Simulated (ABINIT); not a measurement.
An input for ABINIT 10.8.3 (WN2 (P-6m2)):

```
acell 3*1.0 Angstrom
rprim 
  2.916411721865 -0.000000000017 0.000000000000
  -1.458205860918 2.525686639039 0.000000000000
  0.000000000000 0.000000000000 3.901108730000
ntypat 2
znucl 74 7
natom 3
typat 1 2 2
xred 
  0.666666666667 0.333333333333 0.500000000000
  0.000000000000 -0.000000000000 0.818249040000
  0.000000000000 -0.000000000000 0.181750960000
pp_dirpath "pseudos"
pseudos "W.upf, N.upf"
ecut 45
ngkpt 9 9 6
nshiftk 1
shiftk 0 0 0
kptopt 1
chksymbreak 0
nband 17
occopt 1
tolvrs 1e-10
nstep 60
prtwf 0
optforces 0
optstress 0
indata_prefix "in"
outdata_prefix "out"
tmpdata_prefix "tmp"
```

```sh
OMP_NUM_THREADS=1 mpirun -n 4 abinit run.abi > log
```

Question: Estimate wall time and host memory on 4 MPI ranks of Arm Neoverse V1, shared host.

It took 23 s; on shared hardware allow 12 s to 46 s. Peak host memory was 0.31 GiB.

[Paths, hosts, dates, memory and timing lines, banners, echoed tables and standing remarks are left out of the program output.]

[Logs are printed without paths, hosts, clocks, repeated set-up lines and the standing remarks that a program may print on its own settings, such as how far it seeks lower states.]

[Runs of the session that timed out or met a known fault of the program may be left out.]

[Hosts, paths, dates, database ids (printed as entryN), source tags and the programs' standing remarks are cut or masked in the printed files.]

[G0W0 gaps are taken among the corrected bands and points alone; a level outside them can change the order at an edge.]

[Where the unnamed code stands beside ABINIT at settings called matched, ABINIT's density can come from a denser mesh and the files from another edition; pairs whose starting gaps differed by over 0.03 eV were left out, so agreement reads better than it is.]
